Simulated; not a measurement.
# LiF (Fm-3m): V_Li, q = +1

Wanted: the geometry of V_Li at charge +1 in LiF (Fm-3m), and the states that it brings. We take a cell of 54 host atoms with 1 Li taken out.

Main program and level: unnamed code; plane-wave PAW DFT, PBEsol; relaxation and single points of a defect supercell at fixed charge in a uniform background.

## 1. Starting point

The cell holds 53 atoms: 26 Li and 27 F. Its edges and angles: a = 8.627 Å, b = 8.627 Å, c = 8.627 Å, α = 60.0°, β = 60.0°, γ = 60.0°. It derives from LiF (space group Fm-3m). Nearest the centre at fractional (0.667, 0.667, 0.333): F28 at 2.03 Å, F32 at 2.03 Å, F44 at 2.03 Å, F34 at 2.03 Å, F50 at 2.03 Å, F46 at 2.03 Å, Li9 at 2.88 Å, Li21 at 2.88 Å. The cell carries charge +1.

Coordinates:

```xyz
53
Lattice="0.0000 6.1000 6.1000 6.1000 0.0000 6.1000 6.1000 6.1000 0.0000" Properties=species:S:1:pos:R:3 pbc="T T T"
Li    0.0000    0.0000    0.0000
F     2.0333    2.0333    2.0333
Li    2.0333    2.0333    0.0000
F     4.0667    4.0667    2.0333
Li    4.0667    4.0667    0.0000
F     6.1000    6.1000    2.0333
Li    2.0333    0.0000    2.0333
F     4.0667    2.0333    4.0667
Li    4.0667    2.0333    2.0333
F     6.1000    4.0667    4.0667
Li    6.1000    4.0667    2.0333
F     8.1334    6.1000    4.0667
Li    4.0667    0.0000    4.0667
F     6.1000    2.0333    6.1000
Li    6.1000    2.0333    4.0667
F     8.1334    4.0667    6.1000
Li    8.1334    4.0667    4.0667
F    10.1667    6.1000    6.1000
Li    0.0000    2.0333    2.0333
F     2.0333    4.0667    4.0667
Li    2.0333    4.0667    2.0333
F     4.0667    6.1000    4.0667
Li    4.0667    6.1000    2.0333
F     6.1000    8.1334    4.0667
Li    2.0333    2.0333    4.0667
F     4.0667    4.0667    6.1000
Li    4.0667    4.0667    4.0667
F     6.1000    6.1000    6.1000
Li    6.1000    6.1000    4.0667
F     8.1334    8.1334    6.1000
Li    4.0667    2.0333    6.1000
F     6.1000    4.0667    8.1334
Li    6.1000    4.0667    6.1000
F     8.1334    6.1000    8.1334
Li    8.1334    6.1000    6.1000
F    10.1667    8.1334    8.1334
Li    0.0000    4.0667    4.0667
F     2.0333    6.1000    6.1000
Li    2.0333    6.1000    4.0667
F     4.0667    8.1334    6.1000
Li    4.0667    8.1334    4.0667
F     6.1000   10.1667    6.1000
Li    2.0333    4.0667    6.1000
F     4.0667    6.1000    8.1334
Li    4.0667    6.1000    6.1000
F     6.1000    8.1334    8.1334
Li    6.1000    8.1334    6.1000
F     8.1334   10.1667    8.1334
Li    4.0667    4.0667    8.1334
F     6.1000    6.1000   10.1667
F     8.1334    8.1334   10.1667
Li    8.1334    8.1334    8.1334
F    10.1667   10.1667   10.1667
```

Known beforehand: the electronic dielectric constant, 2.09, and the static one, 9.46, from a response run on this crystal (DFPT, PBEsol) at that run's own cell.

The relaxed host is scaled by +1.5 % along all axes; the dielectric constants are those of the unstrained host.

The cell's shortest repeat is 8.6 Å.

## 2. Relaxation, PBEsol

Each atom starts 0.05 Å or so off its site in a random direction: a symmetric start keeps its symmetry, and would miss off-centre moves and Jahn–Teller distortions. Forces are taken at one point at (¼, ¼, ¼). The cell holds 1 electron fewer than the neutral one, with a uniform background that keeps it neutral on the whole.

A first try with fixed occupations did not converge (80 cycles in all, 20 s). This run has a Fermi–Dirac width of 0.01 eV.

qp1.relax_smeared/input.yaml reads:

```yaml
crystal:
  lattice:
    - [0.0, 2.03334326, 2.03334326]
    - [2.03334326, 0.0, 2.03334326]
    - [2.03334326, 2.03334326, 0.0]
  atoms:
    - { symbol: Li, position: [0.0, 0.0, 0.0] }
    - { symbol: F, position: [0.5, 0.5, 0.5] }
  supercell: [3, 3, 3]
  defects: [{ vacancy: 50 }]
total_charge: 1
basis:
  ecutwfc: 420
  xc_grid: 2
hamiltonian:
  xc: pbesol
  pseudopotentials: { kind: paw, paw: { folder: soft_1 }, xc_functional: pbe }
kpoints:
  mp_grid: { grid: [1, 1, 1], shift: [0.25, 0.25, 0.25] }
scf:
  occupations: { method: fermi_dirac, width: 0.01 }
  max_iter: 80
output:
  forces: true
  charged_corrections: { epsilon: 2.09, static_epsilon: 9.46 }
relax:
  f_tol: 0.02
  max_steps: 80
  random_displacement: { amplitude: 0.05, seed: 5934 }
checkpoint:
  write: "../qp1.relax_smeared.run"
  compress: false
  write_wavefunctions: true
  write_every: 100000
```

The run is started by

```
dft run input.yaml --threads 4 --pin off --max-ram 7536MiB --backend cpu --events-out ev --progress --plain --runs-dir out
```

Numbers of over 12 decimals in the logs are rounded to 6 here.

Output:

```text
[... repeated set-up lines and file paths are left out, and long positions are rounded to six places ...]
Engine: dft, aarch64-unknown-linux-gnu
Pseudopotentials: kind: paw
Pseudopotential: Li, paw, valence charge 3, recommended cutoff 420 eV (normal), soft_1/Li.paw
Pseudopotential: F, paw, valence charge 7, recommended cutoff 420 eV (normal), soft_1/F.paw
Functional definition: PBEsol
  exchange = pbesol_x
  correlation = pbesol_c
Crystal: 53 atoms, lattice volume = 453.969 Å³
Basis set: ecut = 420 eV, 8801 PW (Γ), exchange–correlation on 120×120×120 points (8 copies of the dense FFT grid, shifted against one another)
Bands: 186, of which v1, the nominal top of the filled ones, is band 133 counted from 1 (132 counted from 0)
Symmetry: 1 space group operations
k-points: 1
Non-local potential: Li, projectors of the file, l = 0: 3, l = 1: 2, l = 2: 1
Non-local potential: F, projectors of the file, l = 0: 2, l = 1: 2, l = 2: 1
PAW form: soft (Blöchl's): semilocal exchange-correlation on the pseudo side does not see the compensation charge
PAW frozen core: F, regenerated for the run's functional, and the local potential with it (the file was generated under x = pbe(κ = 0.804, μ = 0.219515), c = pbe(β = 0.066725))
PAW one-centre angular grid: Li, 110 points (default); XC on 64 Gauss nodes
PAW one-centre angular grid: F, 110 points (default); XC on 64 Gauss nodes
Initial density: superposition of atomic densities (chi_scale 0.1, normalization cell, long waves kept (reshape's long-wave potential 0.26 eV rms))
Initial wavefunctions: pseudopotential atomic-orbital guess
Functional: x = pbesol(κ = 0.804, μ = 0.123457), c = pbesol(β = 0.046)
SCF iter   1: F=—  HF=-26966.345123 eV  |F-HF|=—  |Δ(HF+E_count)|=         —  Δρ=8.18e-2  dr2=2.56e1  ethr=3.10e-3  ⟨swp⟩=6.0  Hψ=741  notcnv=0  defer=19
preconditioner: auto → Resta (q_TF=auto, 2.496 Å⁻¹)  ε∞=2.8  [insulator: Δε(μ)=0.131 eV  Ē_g=18.886 eV  σ=0.010 eV  W_gap=1.00  n_scr=112 (ndim 8)  ℏωp=25.5 eV  f_vac=0.000  D(μ)=0.60/eV (n_scr^D=0)  ε∞_Penn≈2.8]
SCF iter   2: F=—  HF=-26967.292476 eV  |F-HF|=—  |Δ(HF+E_count)|=   9.47e-1  Δρ=7.02e-2  dr2=1.96e1  ethr=3.10e-3  ⟨swp⟩=2.0  Hψ=238  notcnv=0  defer=43
SCF iter   3: F=—  HF=-26967.699161 eV  |F-HF|=—  |Δ(HF+E_count)|=   4.07e-1  Δρ=6.05e-2  dr2=1.40e1  ethr=3.10e-3  ⟨swp⟩=2.0  Hψ=223  notcnv=0  defer=43
SCF iter   4: F=—  HF=-26968.099304 eV  |F-HF|=—  |Δ(HF+E_count)|=   4.00e-1  Δρ=7.27e-2  dr2=2.12e1  ethr=3.10e-3  ⟨swp⟩=2.0  Hψ=155  notcnv=0  defer=43
SCF iter   5: F=—  HF=-26967.822328 eV  |F-HF|=—  |Δ(HF+E_count)|=   2.77e-1  Δρ=5.55e-2  dr2=1.14e1  ethr=3.10e-3  ⟨swp⟩=2.0  Hψ=215  notcnv=0  defer=43
SCF iter   6: F=—  HF=-26967.419050 eV  |F-HF|=—  |Δ(HF+E_count)|=   4.03e-1  Δρ=4.00e-2  dr2=6.34e0  ethr=3.10e-3  ⟨swp⟩=1.0  Hψ=143  notcnv=0  defer=43
SCF iter   7: F=—  HF=-26967.089843 eV  |F-HF|=—  |Δ(HF+E_count)|=   3.29e-1  Δρ=2.39e-2  dr2=2.25e0  ethr=2.38e-3  ⟨swp⟩=1.0  Hψ=143  notcnv=0  defer=43
SCF iter   8: F=—  HF=-26966.944564 eV  |F-HF|=—  |Δ(HF+E_count)|=   1.45e-1  Δρ=2.39e-2  dr2=1.34e0  ethr=8.46e-4  ⟨swp⟩=2.0  Hψ=222  notcnv=0  defer=43
SCF iter   9: F=—  HF=-26966.867997 eV  |F-HF|=—  |Δ(HF+E_count)|=   7.66e-2  Δρ=1.64e-2  dr2=1.02e0  ethr=5.05e-4  ⟨swp⟩=1.0  Hψ=143  notcnv=0  defer=43
SCF iter  10: F=—  HF=-26966.848441 eV  |F-HF|=—  |Δ(HF+E_count)|=   1.96e-2  Δρ=1.50e-2  dr2=8.82e-1  ethr=3.85e-4  ⟨swp⟩=1.0  Hψ=143  notcnv=0  defer=43
SCF iter  11: F=—  HF=-26966.828142 eV  |F-HF|=—  |Δ(HF+E_count)|=   2.03e-2  Δρ=6.62e-3  dr2=1.30e-1  ethr=3.32e-4  ⟨swp⟩=1.0  Hψ=143  notcnv=0  defer=43
SCF iter  12: F=—  HF=-26966.821925 eV  |F-HF|=—  |Δ(HF+E_count)|=   6.22e-3  Δρ=6.13e-3  dr2=1.19e-1  ethr=4.89e-5  ⟨swp⟩=1.0  Hψ=214  notcnv=0  defer=43
SCF iter  13: F=—  HF=-26966.821157 eV  |F-HF|=—  |Δ(HF+E_count)|=   7.69e-4  Δρ=7.79e-3  dr2=2.50e-1  ethr=4.48e-5  ⟨swp⟩=1.0  Hψ=143  notcnv=0  defer=43
SCF iter  14: F=—  HF=-26966.817793 eV  |F-HF|=—  |Δ(HF+E_count)|=   3.36e-3  Δρ=2.73e-3  dr2=2.63e-2  ethr=4.48e-5  ⟨swp⟩=1.0  Hψ=143  notcnv=0  defer=43
SCF iter  15: F=—  HF=-26966.817067 eV  |F-HF|=—  |Δ(HF+E_count)|=   7.25e-4  Δρ=1.37e-3  dr2=8.01e-3  ethr=9.88e-6  ⟨swp⟩=1.0  Hψ=143  notcnv=0  defer=43
SCF iter  16: F=—  HF=-26966.817138 eV  |F-HF|=—  |Δ(HF+E_count)|=   7.11e-5  Δρ=7.00e-4  dr2=1.98e-3  ethr=3.01e-6  ⟨swp⟩=1.0  Hψ=143  notcnv=0  defer=43
SCF iter  17: F=—  HF=-26966.817102 eV  |F-HF|=—  |Δ(HF+E_count)|=   3.59e-5  Δρ=7.83e-4  dr2=2.34e-3  ethr=7.44e-7  ⟨swp⟩=1.0  Hψ=143  notcnv=0  defer=43
SCF iter  18: F=—  HF=-26966.817066 eV  |F-HF|=—  |Δ(HF+E_count)|=   3.63e-5  Δρ=4.75e-4  dr2=1.01e-3  ethr=7.44e-7  ⟨swp⟩=1.0  Hψ=143  notcnv=0  defer=43
SCF iter  19: F=—  HF=-26966.817047 eV  |F-HF|=—  |Δ(HF+E_count)|=   1.91e-5  Δρ=2.41e-4  dr2=2.80e-4  ethr=3.81e-7  ⟨swp⟩=1.0  Hψ=143  notcnv=0  defer=43
SCF iter  20: F=—  HF=-26966.817042 eV  |F-HF|=—  |Δ(HF+E_count)|=   5.34e-6  Δρ=1.17e-4  dr2=8.50e-5  ethr=1.05e-7  ⟨swp⟩=1.0  Hψ=143  notcnv=0  defer=43
SCF iter  21: F=—  HF=-26966.817041 eV  |F-HF|=—  |Δ(HF+E_count)|=   1.08e-6  Δρ=8.15e-5  dr2=3.25e-5  ethr=3.20e-8  ⟨swp⟩=1.0  Hψ=143  notcnv=0  defer=43
SCF iter  22: F=—  HF=-26966.817040 eV  |F-HF|=—  |Δ(HF+E_count)|=   6.73e-7  Δρ=5.47e-5  dr2=1.74e-5  ethr=1.22e-8  ⟨swp⟩=1.0  Hψ=143  notcnv=0  defer=43
SCF iter  23: F=-26966.817034 eV  HF=-26966.817040 eV  |F-HF|=5.92e-6  |Δ(HF+E_count)|=   2.32e-7  Δρ=3.18e-5  dr2=6.24e-6  ethr=3.76e-9  ⟨swp⟩=2.0  Hψ=324  notcnv=0
SCF 1 converged in 23 iterations: F = -26966.817034 eV  dr2 = 6.24e-6
  greatest PAW one-centre occupation: 1.000 electrons in one spin orbital (limit 2), on the Li atom at site 46 (counted from 0), in its partial waves of l = 0
relax step   1: F+E_penalty+E_count = -26966.81703385 eV  Δ(F+E_penalty+E_count) = +0.000e0 eV  max|allowed force component| = 6.097e-1 eV/Å  Δτ_max = 0.0000 Å  (23 SCF iters, dr2 threshold 1.00e-5 eV, accepted)
[... the SCF cycles and remarks between the steps are left out from here to the last step ...]
relax step   2: F+E_penalty+E_count = -26967.12295894 eV  Δ(F+E_penalty+E_count) = -3.059e-1 eV  max|allowed force component| = 3.467e-1 eV/Å  Δτ_max = 0.0678 Å  (13 SCF iters, dr2 threshold 2.32e-5 eV, accepted)
relax step   3: F+E_penalty+E_count = -26967.33904960 eV  Δ(F+E_penalty+E_count) = -2.161e-1 eV  max|allowed force component| = 4.054e-2 eV/Å  Δτ_max = 0.0919 Å  (13 SCF iters, dr2 threshold 7.51e-6 eV, accepted)
SCF iter   1: F=—  HF=-26967.348056 eV  |F-HF|=—  |Δ(HF+E_count)|=         —  Δρ=5.21e-3  dr2=1.72e-1  ethr=3.59e-4  ⟨swp⟩=4.0  Hψ=383  notcnv=0  defer=30
SCF iter   2: F=—  HF=-26967.345275 eV  |F-HF|=—  |Δ(HF+E_count)|=   2.78e-3  Δρ=4.39e-3  dr2=6.30e-2  ethr=6.47e-5  ⟨swp⟩=2.0  Hψ=221  notcnv=0  defer=43
SCF iter   3: F=—  HF=-26967.344373 eV  |F-HF|=—  |Δ(HF+E_count)|=   9.03e-4  Δρ=3.81e-3  dr2=5.51e-2  ethr=2.37e-5  ⟨swp⟩=1.0  Hψ=143  notcnv=0  defer=43
SCF iter   4: F=—  HF=-26967.342205 eV  |F-HF|=—  |Δ(HF+E_count)|=   2.17e-3  Δρ=1.67e-3  dr2=1.55e-2  ethr=2.07e-5  ⟨swp⟩=1.0  Hψ=143  notcnv=0  defer=43
SCF iter   5: F=—  HF=-26967.342265 eV  |F-HF|=—  |Δ(HF+E_count)|=   5.95e-5  Δρ=1.02e-3  dr2=4.39e-3  ethr=5.83e-6  ⟨swp⟩=2.0  Hψ=150  notcnv=0  defer=43
SCF iter   6: F=—  HF=-26967.342202 eV  |F-HF|=—  |Δ(HF+E_count)|=   6.29e-5  Δρ=6.17e-4  dr2=2.27e-3  ethr=1.65e-6  ⟨swp⟩=1.0  Hψ=143  notcnv=0  defer=43
SCF iter   7: F=—  HF=-26967.342116 eV  |F-HF|=—  |Δ(HF+E_count)|=   8.58e-5  Δρ=5.14e-4  dr2=1.53e-3  ethr=8.53e-7  ⟨swp⟩=1.0  Hψ=143  notcnv=0  defer=43
SCF iter   8: F=—  HF=-26967.342002 eV  |F-HF|=—  |Δ(HF+E_count)|=   1.14e-4  Δρ=4.62e-4  dr2=6.88e-4  ethr=5.73e-7  ⟨swp⟩=1.0  Hψ=143  notcnv=0  defer=43
SCF iter   9: F=—  HF=-26967.341929 eV  |F-HF|=—  |Δ(HF+E_count)|=   7.31e-5  Δρ=4.27e-4  dr2=3.43e-4  ethr=2.59e-7  ⟨swp⟩=1.0  Hψ=143  notcnv=0  defer=43
SCF iter  10: F=—  HF=-26967.341904 eV  |F-HF|=—  |Δ(HF+E_count)|=   2.50e-5  Δρ=1.46e-4  dr2=1.21e-4  ethr=1.29e-7  ⟨swp⟩=1.0  Hψ=143  notcnv=0  defer=43
SCF iter  11: F=—  HF=-26967.341894 eV  |F-HF|=—  |Δ(HF+E_count)|=   1.01e-5  Δρ=1.16e-4  dr2=8.32e-5  ethr=4.55e-8  ⟨swp⟩=1.0  Hψ=143  notcnv=0  defer=43
SCF iter  12: F=—  HF=-26967.342197 eV  |F-HF|=—  |Δ(HF+E_count)|=   3.03e-4  Δρ=7.51e-5  dr2=3.07e-5  ethr=3.13e-8  ⟨swp⟩=1.0  Hψ=143  notcnv=0  defer=43
SCF iter  13: F=—  HF=-26967.342196 eV  |F-HF|=—  |Δ(HF+E_count)|=   1.49e-6  Δρ=7.43e-5  dr2=1.78e-5  ethr=1.15e-8  ⟨swp⟩=1.0  Hψ=143  notcnv=0  defer=43
SCF iter  14: F=—  HF=-26967.342195 eV  |F-HF|=—  |Δ(HF+E_count)|=   8.57e-7  Δρ=4.62e-5  dr2=6.34e-6  ethr=6.67e-9  ⟨swp⟩=1.0  Hψ=143  notcnv=0  defer=43
SCF iter  15: F=—  HF=-26967.342195 eV  |F-HF|=—  |Δ(HF+E_count)|=   2.46e-7  Δρ=3.90e-5  dr2=5.35e-6  ethr=2.38e-9  ⟨swp⟩=1.0  Hψ=143  notcnv=0  defer=43
SCF iter  16: F=—  HF=-26967.342194 eV  |F-HF|=—  |Δ(HF+E_count)|=   2.72e-7  Δρ=1.85e-5  dr2=1.98e-6  ethr=2.01e-9  ⟨swp⟩=1.0  Hψ=143  notcnv=0  defer=43
SCF iter  17: F=—  HF=-26967.342194 eV  |F-HF|=—  |Δ(HF+E_count)|=   6.91e-8  Δρ=1.46e-5  dr2=1.24e-6  ethr=7.46e-10  ⟨swp⟩=1.0  Hψ=143  notcnv=0  defer=43
SCF iter  18: F=—  HF=-26967.342194 eV  |F-HF|=—  |Δ(HF+E_count)|=   3.51e-8  Δρ=1.52e-5  dr2=7.35e-7  ethr=4.67e-10  ⟨swp⟩=1.0  Hψ=143  notcnv=0  defer=43
SCF iter  19: F=—  HF=-26967.342194 eV  |F-HF|=—  |Δ(HF+E_count)|=   2.46e-8  Δρ=1.30e-5  dr2=5.77e-7  ethr=2.76e-10  ⟨swp⟩=1.0  Hψ=143  notcnv=0  defer=43
SCF iter  20: F=—  HF=-26967.342194 eV  |F-HF|=—  |Δ(HF+E_count)|=   2.27e-8  Δρ=8.40e-6  dr2=3.40e-7  ethr=2.17e-10  ⟨swp⟩=1.0  Hψ=143  notcnv=0  defer=43
SCF iter  21: F=—  HF=-26967.342194 eV  |F-HF|=—  |Δ(HF+E_count)|=   2.02e-8  Δρ=5.58e-6  dr2=1.57e-7  ethr=1.28e-10  ⟨swp⟩=1.0  Hψ=143  notcnv=0  defer=43
SCF iter  22: F=-26967.342194 eV  HF=-26967.342194 eV  |F-HF|=5.28e-8  |Δ(HF+E_count)|=   1.42e-8  Δρ=3.39e-6  dr2=6.04e-8  ethr=3.76e-11  ⟨swp⟩=3.0  Hψ=363  notcnv=0
SCF 4 converged in 22 iterations: F = -26967.342194 eV  dr2 = 6.04e-8
relax step   4: F+E_penalty+E_count = -26967.34219411 eV  Δ(F+E_penalty+E_count) = -3.145e-3 eV  max|allowed force component| = 1.113e-2 eV/Å  Δτ_max = 0.0124 Å  (22 SCF iters, accepted)
NSCF: frozen V_eff on 1 k-points
the band table was solved once a step of the walk had ended and its energy, with any forces and stress, was formed, with the checks that follow a solve (838 applications of the Hamiltonian). They found nothing against the state; [...]
SCF converged after 22 iterations
Free energy (F): -26967.342194 eV
Harris-Foulkes:  -26967.342194 eV  (|F-HF|=5.28e-8)
Internal energy: -26967.312580 eV  (E = F + TS)
E sigma→0 (E₀):  -26967.327387 eV
Entropy (-TS):   -0.029614 eV (-0.559 meV/atom)
Fermi energy:    0.335783 eV
--- Per-component energies (eV) ---
  E_band       = -3215.289752
  E_kinetic    = 5767.480820
  E_local      = -17952.986815  (includes V_loc(G=0)·N_el)
  E_nonlocal   = 1855.810765
  E_hartree    = 6229.470693
  E_xc         = -2290.295515
  E_vxc        = -2957.764851  (∫ρ·V_xc dr)
  E_paw        = -5934.217429  (= ΣΔE_a)
  E_vpaw       = -2386.799602  (= ΣTr[D̂ρ^β])
  E_aug_tail   = 0.027326  (compensation charges beyond the density's cutoff)
  E_ewald      = -14643.748378
  E_core_change = 1.145952  (= ΣΔE_core)
  E_smearing   = -0.029614  (= −TS)
  E_closure    = 0.000000  (closes the sum)
  E_deformation_potential = 14.732553  (in the stress; not in F)
  Σ components = -26967.342194   (vs F -26967.342194, Δ=0.00e0)
--- Forces (eV/Å), atoms counted from 1 ---
  atom   1  Li    -0.00379809     0.00186184    -0.01007410
  atom   2  F     -0.00850815    -0.00628847    -0.00554207
  [... 25 atoms left out ...]
  atom  28  F     -0.00963600     0.00274766    -0.00380718
  [... 3 atoms left out ...]
  atom  32  F     -0.00622683    -0.00371135    -0.00007560
  [... 1 atom left out ...]
  atom  34  F      0.01071183     0.00626476     0.00352284
  atom  35  Li     0.00527819    -0.00023690    -0.00284067
  [... 3 atoms left out ...]
  atom  39  Li     0.00044276    -0.00088400     0.00141244
  [... 4 atoms left out ...]
  atom  44  F     -0.00723914    -0.00043819    -0.00656108
  [... 1 atom left out ...]
  atom  46  F      0.00218472     0.00367698     0.00528616
  atom  47  Li    -0.00122680     0.00022401    -0.00322998
  [... 2 atoms left out ...]
  atom  50  F      0.00631049     0.00337199     0.00618057
  [... 1 atom left out ...]
  atom  52  Li     0.00188641     0.00244076    -0.00052756
  [... 1 atom left out ...]
  max |Σ_I F_I| component: 6.19e-6 eV/Å
--- Charged-cell corrections in eV (Makov–Payne, q = +1.000 e, ε = 9.460) ---
  F (periodic)     = -26967.342194  (uncorrected; the corrections below are reported, never added to it)
  E_corr1          = +0.286019  (monopole, q²α_M/2εL)
  F Makov-Payne    = -26967.056175  (F + E_corr1; no measured alignment; for a localised charge, not one spread in a band: unchecked)
  no potential alignment in this run, which stands beside a crystal: run the host's input off dft write-host-input, and read the two finished runs by dft place-levels (neither reads a slab, a wire or a sheet, whose cell leaves a vacuum)
--- Band table (eV) ---
  k-point 0: bands = ["-39.7972", "-39.7900", "-39.7779", "-39.7761", [... 178 left out ...] "17.2616", "17.7101", "17.7116", "17.8455"]
--- Relaxed structure (4 steps of the walk, 4 accepted, 0 SCFs on fresh bases) ---
  F+E_penalty+E_count = -26967.34219411 eV   max|allowed force component| = 1.113e-2 eV/Å
  atoms:
    - { symbol: Li, position: [0.002274, 0.001662, -0.002175] }
    - { symbol: F, position: [0.166780, 0.166237, 0.165134] }
    [... 25 atoms left out ...]
    - { symbol: F, position: [0.489704, 0.489416, 0.509614] }
    [... 3 atoms left out ...]
    - { symbol: F, position: [0.489877, 0.843167, 0.155656] }
    [... 1 atom left out ...]
    - { symbol: F, position: [0.489771, 0.842513, 0.508792] }
    - { symbol: Li, position: [0.341239, 0.665896, 0.657803] }
    [... 3 atoms left out ...]
    - { symbol: Li, position: [0.666697, -0.006555, 0.332158] }
    [... 4 atoms left out ...]
    - { symbol: F, position: [0.843729, 0.489518, 0.155653] }
    [... 1 atom left out ...]
    - { symbol: F, position: [0.843371, 0.488757, 0.509229] }
    - { symbol: Li, position: [0.666673, 0.340269, 0.658194] }
    [... 2 atoms left out ...]
    - { symbol: F, position: [0.843628, 0.842559, 0.155099] }
    [... 1 atom left out ...]
    - { symbol: Li, position: [0.666630, 0.665737, 0.659741] }
    [... 1 atom left out ...]
```

The job ended after 29 s (4 threads of Arm Neoverse V1, shared host; peak memory 0.8 GiB).

Relaxation path:

```
step  energy less that of the first step (eV)  largest force component (eV/Å)
   1                                   0.0000                          0.6097
   2                                  -0.3059                          0.3467
   3                                  -0.5220                          0.0405
   4                                  -0.5252                          0.0111
```

The atoms that moved most (Å, from the sites as typed, ahead of the random displacement, the mean shift of all atoms taken out):

```
atom      dx      dy      dz  length
 F28   0.005   0.002  -0.124   0.124
 F32   0.004  -0.123   0.002   0.123
 F46  -0.002   0.123  -0.004   0.123
 F50  -0.004  -0.002   0.123   0.123
 F44  -0.120   0.002   0.003   0.120
 F34   0.120  -0.003  -0.003   0.120
 Li9   0.051  -0.050   0.000   0.071
Li37   0.000   0.049  -0.050   0.070
```

The largest force component ends at 0.0111 eV/Å, within the tolerance of 0.02 eV/Å. The energy fell by 0.53 eV, counted from the randomly displaced start.

The atoms nearest to the centre after the run:

```
atom  distance (Å)
 F34         2.143
 F46         2.151
 F50         2.152
 F28         2.161
 F32         2.162
 F44         2.164
Li35         2.803
Li21         2.807
Li37         2.807
 Li9         2.808
Li47         2.809
Li52         2.812
Li13         2.814
Li39         2.814
Li15         2.821
Li33         2.827
```

[end of part 1 of 2]

[Logs are printed without paths, hosts, clocks, repeated set-up lines and the standing remarks that a program may print on its own settings, such as how far it seeks lower states.]

[Hosts, paths, dates, database ids (printed as entryN), source tags and the programs' standing remarks are cut or masked in the printed files.]

[A defect's name tells the site on which it was built; relaxed atoms can leave that site.]

[For some hosts the program warned that the k-mesh of the response run may be too coarse for force constants and the static dielectric constant; such warnings are not shown here.]
